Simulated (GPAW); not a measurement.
**Cost against accuracy in the optics of GaSb**

How far do the settings move the optical read-outs of GaSb? The cell comes from an older database entry, whose edges can differ from later determinations, mostly by under a per cent.

Main program and level: GPAW 26.7.0; DFT, PBE, plane-wave PAW (GPAW data sets), scalar-relativistic, RPA, optical limit.

The database entry behind the starting cell differs from later determinations by our own check (about 0.4 % long), so it need not match the best structure at ambient conditions.

## (1) The structure

Symmetry: F-43m, No. 216, cubic system. Conventional cell: a = 6.118 Å, b = 6.118 Å, c = 6.118 Å, α = 90.00°, β = 90.00°, γ = 90.00°. Nearest to Sb lie 4 Ga at 2.65 Å. Nearest to Ga lie 4 Sb at 2.65 Å. Farther neighbours are not listed.

## (2) Ground state

First the ground state: is it a metal or has it a gap?

This step: DFT, PBE, plane-wave PAW (GPAW data sets), scalar-relativistic, ground state (GPAW 26.7.0).

Contents of gs.py:

```python
from ase import Atoms
from ase.dft.bandgap import bandgap
from gpaw import GPAW, PW, FermiDirac

atoms = Atoms(['Sb', 'Ga'],
              cell=[[0.000000000000, 3.059000000000, 3.059000000000],
                    [3.059000000000, 0.000000000000, 3.059000000000],
                    [3.059000000000, 3.059000000000, 0.000000000000]],
              scaled_positions=[[0.750000000000, 0.750000000000, 0.750000000000],
                                [0.000000000000, 0.000000000000, 0.000000000000]],
              pbc=[True, True, True])
atoms.calc = GPAW(mode=PW(500), xc='PBE', kpts={'size': (6, 6, 6), 'gamma': True},
                  occupations=FermiDirac(0.05), maxiter=150, txt='gs.txt')
print('energy (eV)', atoms.get_potential_energy())
print('Fermi level (eV)', atoms.calc.get_fermi_level())
print('valence electrons', atoms.calc.get_number_of_electrons())
print('gap (eV)', bandgap(atoms.calc, output=None)[0])
print('direct gap (eV)', bandgap(atoms.calc, direct=True, output=None)[0])
atoms.calc.write('gs.gpw')
```

Started as:

```sh
> OMP_NUM_THREADS=1 python gs.py
```

Numbers of over 12 decimals in the logs are rounded to 6 here.

The log of the run:

```text
__  _  _
 | _ |_)|_||  |
 |__||  | ||/\| - 26.7.0

Versions:
  Python: 3.12.14
  ASE:    3.29.0
  Numpy:  2.5.5
  Scipy:  1.18.1
  Libxc:  7.0.0

Input parameters:
  mode=PW(ecut=500.0),
  kpts=MonkhorstPack(size=(6, 6, 6), gamma=True),
  maxiter=150,
  occupations=Occupations(name='fermi-dirac', width=0.05, fixmagmom=False),
  xc=XC(name='PBE')

Diagonalizing LCAO Hamiltonian
Converting LCAO to pw mode

[...]
|          1 |       -23.854 |     2.000 |
|          2 |       -23.854 |     2.000 |
[...]
|         11 |         7.701 |     0.000 |
|         12 |         7.701 |     0.000 |

Gap: 0.089 eV
Transition (v -> c):
  (s=0, k=0, n=8, [0.00, 0.00, 0.00]) -> (s=0, k=0, n=9, [0.00, 0.00, 0.00])
No difference between direct/indirect transitions

--- standard output ---
energy (eV) -7.610793
Fermi level (eV) 4.970125
valence electrons 18.0
gap (eV) 0.089451
direct gap (eV) 0.089451
[key lines of the parts left out:]
Converged in 9 steps
Free energy:      -7.611264
dipole moment: (-11.037508, -11.037508, -11.037508)  # |e|*Ang
```

Run time: 8.4 s. Hardware: 1 thread of Arm Neoverse V1, shared host; peak memory 0.14 GiB.

Read-outs, printed or worked out from the files:

```
energy       : -7.611 eV
Fermi energy : 4.970 eV
electrons    : 18
```

The gap, 0.09 eV, is so small that the occupations stay smeared, and the carriers that the smearing makes get a Drude term.

## (3) Bands for the response

The response needs many more empty bands than the density does.

This step: DFT, PBE, plane-wave PAW (GPAW data sets), scalar-relativistic, bands at fixed density (GPAW 26.7.0).

Contents of nscf.py:

```python
from ase.dft.bandgap import bandgap
from gpaw import GPAW, FermiDirac

calc = GPAW('gs.gpw').fixed_density(kpts={'size': (10, 10, 10), 'gamma': True}, nbands=44, convergence={'bands': 38},
                                    occupations=FermiDirac(0.05), txt='nscf.txt')
print('gap (eV)', bandgap(calc, output=None)[0])
print('direct gap (eV)', bandgap(calc, direct=True, output=None)[0])
print('top band over the Fermi level (eV)', min(calc.get_eigenvalues(kpt=k)[37] for k in range(len(calc.get_ibz_k_points()))) - calc.get_fermi_level())
calc.write('full.gpw', mode='all')
```

Started as:

```sh
> OMP_NUM_THREADS=1 python nscf.py
```

The log of the run:

```text
Diagonalizing LCAO Hamiltonian
Converting LCAO to pw mode
convergence criteria:
- Maximum integral of absolute [eigenst]ate change: 4e-08 eV^2 / valence electron
maximum number of iterations: 150

SCF iterations
|iter     |      energy | eigst |  dens |
|iter:   1||             | +3.70 |       |
|iter:   2||             | +2.30 |       |
|iter:   3||             | +1.42 |       |
[...]
|iter:  14||             | -6.63 |       |
|iter:  15||             | -7.18 |       |
|iter:  16||             | -7.62c|       |
SCF steps: 16
  __  _  _
 | _ |_)|_||  |
 |__||  | ||/\| - 26.7.0

Versions:
  Python: 3.12.14
  ASE:    3.29.0
  Numpy:  2.5.5
  Scipy:  1.18.1
  Libxc:  7.0.0

Input parameters:
  mode=PW(ecut=500.0),
  convergence={'bands': 38},
  gpts=array([24, 24, 24]),
  kpts=MonkhorstPack(size=(10, 10, 10), gamma=True),
  maxiter=150,
  nbands=44,
  occupations=Occupations(name='fermi-dirac', width=0.05, fixmagmom=False),
  parallel={},
  xc=XC(name='PBE')

--- standard output ---
gap (eV) 0.089451
direct gap (eV) 0.089451
top band over the Fermi level (eV) 28.272599
```

The job ended after 95 s (1 thread; peak memory 0.21 GiB).

## (4) Dielectric function, RPA

Transitions between filled and empty bands, summed over the zone, give the optical response, so mesh, band count and broadening shape it.

The induced potential is part of this response.

This step: DFT, PBE, plane-wave PAW (GPAW data sets), scalar-relativistic, RPA, optical limit (GPAW 26.7.0).

Contents of df.py:

```python
from gpaw.response.df import DielectricFunction

df = DielectricFunction('full.gpw', frequencies={'type': 'nonlinear', 'domega0': 0.03, 'omega2': 8},
                        ecut=60,
                        eta=0.1,
                        nbands=38,
                        rate=0.1,
                        txt='df.txt')
for direction in ['x']:
    df.get_dielectric_function(xc='RPA', direction=direction, filename=f'df_{direction}.csv')
```

Started as:

```sh
> OMP_NUM_THREADS=1 python df.py
```

The log of the run:

```text
Using integrator: PointIntegrator
NonLinearFrequencyDescriptor(from 0.000 to 60.499 eV, 489 points)
Nonperiodic BCs:  [False False False]
Using integrator: PointIntegrator
NonLinearFrequencyDescriptor(from 0.000 to 60.499 eV, 489 points)
Nonperiodic BCs:  [False False False]
Using integrator: PointIntegrator

Calculating chi0 body with:
    Ground state adapter containing:
    Number of spins: 1
    Number of kpoints: 1000
    Number of irreducible kpoints: 47
    Number of completely occupied states: 6
    Number of partially occupied states: 10

[...]
Integral kind: spectral function wings

Calculating drude chi0 with:
    Number of frequency points:489
    Plasma frequency decay rate: 0.1 eV

    Ground state adapter containing:
    Number of spins: 1
    Number of kpoints: 1000
    Number of irreducible kpoints: 47
    Number of completely occupied states: 6
    Number of partially occupied states: 10

Symmetries of q_c:
    Direct symmetries (Uq -> q): 24
    Indirect symmetries (TUq -> q): 24
In total 48 allowed symmetries.

47 groups of equivalent kpoints. 95.3% reduction.

Integral kind: intraband
Plasma frequency:
[[0.19+0.j 0.  +0.j 0.  +0.j]
 [0.  +0.j 0.19+0.j 0.  +0.j]
 [0.  +0.j 0.  +0.j 0.19+0.j]]
```

Run time: 14 s. Hardware: 1 thread; peak memory 0.3 GiB.

Numbers from this step:

- centre of weight of the strongest loss peak in the window: 15.01 eV

The Im ε, E ∥ x has structure finer than the step of the table below, so its rows give means over 0.5 eV, whole bins alone (the curve runs from 0.305 to 21.9 eV). Peaks (eV: height): 1.18: 13.8, 1.59: 31.1, 2.78: 14.7, 3.59: 31.5, 4.52: 16.1.

Sum at mesh points, not converged in k. Table of Im ε, E ∥ x by photon energy; means over each step:

photon energy (eV), Im ε, E ∥ x and a bar:
```
      1.0        6.6 ########
      1.5       19.4 #########################
      2.0       11.2 ##############
      2.5       12.5 ################
      3.0       12.7 ################
      3.5       23.6 ##############################
      4.0       10.2 #############
      4.5       14.0 ##################
      5.0        9.1 ###########
      5.5        4.8 ######
      6.0        4.1 #####
      6.5        3.5 ####
      7.0        2.3 ###
      7.5        2.4 ###
      8.0        1.5 ##
      8.5        1.7 ##
      9.0        1.3 ##
      9.5        1.1 #
     10.0        1.0 #
     10.5        0.7 #
     11.0        0.6 #
     11.5        0.5 #
     12.0        0.5 #
     12.5        0.5 #
     13.0        0.4 
     13.5        0.3 
     14.0        0.3 
     14.5        0.3 
     15.0        0.3 
     15.5        0.3 
     16.0        0.2 
     16.5        0.2 
     17.0        0.2 
     17.5        0.2 
     18.0        0.2 
     18.5        0.1 
     19.0        0.1 
     19.5        0.1 
     20.0        0.1 
     20.5        0.1 
     21.0        0.1 
     21.5        0.1
```

## (5) ALDA kernel

ALDA on top of RPA lets exchange and correlation respond too.

This step: DFT, PBE, plane-wave PAW (GPAW data sets), scalar-relativistic, linear-response TDDFT with the ALDA kernel, optical limit (GPAW 26.7.0).

Changes to df.py since step 4:

```diff
@@ -9,2 +9,2 @@
 for direction in ['x']:
-    df.get_dielectric_function(xc='RPA', direction=direction, filename=f'df_{direction}.csv')
+    df.get_dielectric_function(xc='ALDA', direction=direction, filename=f'df_{direction}.csv')
```

Started as:

```sh
> OMP_NUM_THREADS=1 python df.py
```

The log of the run:

```text
Using integrator: PointIntegrator
NonLinearFrequencyDescriptor(from 0.000 to 60.499 eV, 489 points)
Nonperiodic BCs:  [False False False]
Using integrator: PointIntegrator
NonLinearFrequencyDescriptor(from 0.000 to 60.499 eV, 489 points)
Nonperiodic BCs:  [False False False]
Using integrator: PointIntegrator

Calculating chi0 body with:
    Ground state adapter containing:
    Number of spins: 1
    Number of kpoints: 1000
    Number of irreducible kpoints: 47
    Number of completely occupied states: 6
    Number of partially occupied states: 10

[...]
Integral kind: spectral function wings

Calculating drude chi0 with:
    Number of frequency points:489
    Plasma frequency decay rate: 0.1 eV

    Ground state adapter containing:
    Number of spins: 1
    Number of kpoints: 1000
    Number of irreducible kpoints: 47
    Number of completely occupied states: 6
    Number of partially occupied states: 10

Symmetries of q_c:
    Direct symmetries (Uq -> q): 24
    Indirect symmetries (TUq -> q): 24
In total 48 allowed symmetries.

47 groups of equivalent kpoints. 95.3% reduction.

Integral kind: intraband
Plasma frequency:
[[0.19+0.j 0.  +0.j 0.  +0.j]
 [0.  +0.j 0.19+0.j 0.  +0.j]
 [0.  +0.j 0.  +0.j 0.19+0.j]]
```

It took 18 s on 1 thread; peak memory 0.77 GiB.

Read-outs, printed or worked out from the files:

| Property | Result |
| --- | --- |
| centre of weight of the strongest loss peak in the window | 15.18 eV |

The Im ε has structure finer than the step of the table below, so its rows give means over 0.5 eV, whole bins alone (the curve runs from 0.305 to 21.9 eV). Peaks (eV: height): base run 1.18: 13.8, 1.59: 31.1, 2.78: 14.7, 3.59: 31.5, 4.52: 16.1; ALDA kernel 1.18: 14.5, 1.56: 32.4, 2.78: 15.9, 3.55: 32.7, 4.47: 16.6.

The runs together. Table of Im ε by photon energy; means over each step:

| photon energy (eV) | base run | ALDA kernel |
| --- | --- | --- |
| 1.0 | 6.61 | 6.92 |
| 1.5 | 19.4 | 20.3 |
| 2.0 | 11.2 | 11.8 |
| 2.5 | 12.5 | 13.6 |
| 3.0 | 12.7 | 14.2 |
| 3.5 | 23.6 | 25.2 |
| 4.0 | 10.2 | 10.6 |
| 4.5 | 14.0 | 14.4 |
| 5.0 | 9.07 | 8.68 |
| 5.5 | 4.77 | 4.71 |
| 6.0 | 4.14 | 4.08 |
| 6.5 | 3.50 | 3.42 |
| 7.0 | 2.30 | 2.21 |
| 7.5 | 2.42 | 2.37 |
| 8.0 | 1.47 | 1.46 |
| 8.5 | 1.74 | 1.73 |
| 9.0 | 1.29 | 1.21 |
| 9.5 | 1.13 | 1.11 |
| 10.0 | 0.958 | 0.892 |
| 10.5 | 0.717 | 0.684 |
| 11.0 | 0.626 | 0.607 |
| 11.5 | 0.543 | 0.529 |
| 12.0 | 0.518 | 0.509 |
| 12.5 | 0.501 | 0.492 |
| 13.0 | 0.387 | 0.361 |
| 13.5 | 0.297 | 0.293 |
| 14.0 | 0.293 | 0.289 |
| 14.5 | 0.293 | 0.297 |
| 15.0 | 0.323 | 0.307 |
| 15.5 | 0.265 | 0.253 |
| 16.0 | 0.223 | 0.198 |
| 16.5 | 0.200 | 0.184 |
| 17.0 | 0.158 | 0.144 |
| 17.5 | 0.159 | 0.153 |
| 18.0 | 0.172 | 0.154 |
| 18.5 | 0.138 | 0.120 |
| 19.0 | 0.122 | 0.112 |
| 19.5 | 0.115 | 0.106 |
| 20.0 | 0.121 | 0.110 |
| 20.5 | 0.114 | 0.0963 |
| 21.0 | 0.103 | 0.0882 |
| 21.5 | 0.0960 | 0.0844 |

The centre of weight of the strongest loss peak goes from 15.0 to 15.2 eV, at about the same cost with the bands' step included (this step alone took 18 s, against 14 s).

## (6) Results

```json
{"centre of weight of the strongest loss peak in the window, first axis": "15.0 eV"}
```

**Reading.** The centre of weight of the loss peak moves in “ALDA kernel” (+1 %). The carriers' damping of 0.1 eV is typed, not computed; it shapes the response at the lowest energies. Spin-orbit coupling is left out although heavy atoms are present. The gap is so small that the smearing puts carriers across it; at a true gap they would be absent, and excitons are missing too. GPAW's carrier term has the form −ωp²/(ω + i·rate)², which damps like twice the rate and fails at low energy, so the curves leave the lowest energies out. In the base run the sum runs over mesh points 0.18 Å⁻¹ apart with no interpolation, so peaks are partly noise of the mesh, and the Drude plasma energy, a sum over the Fermi surface, isn't converged.

[Machine, clock and banner lines and Python warnings are left out of the logs.]

[Logs are printed without paths, hosts, clocks, repeated set-up lines and the standing remarks that a program may print on its own settings, such as how far it seeks lower states.]

[Hosts, paths, dates, database ids (printed as entryN), source tags and the programs' standing remarks are cut or masked in the printed files.]
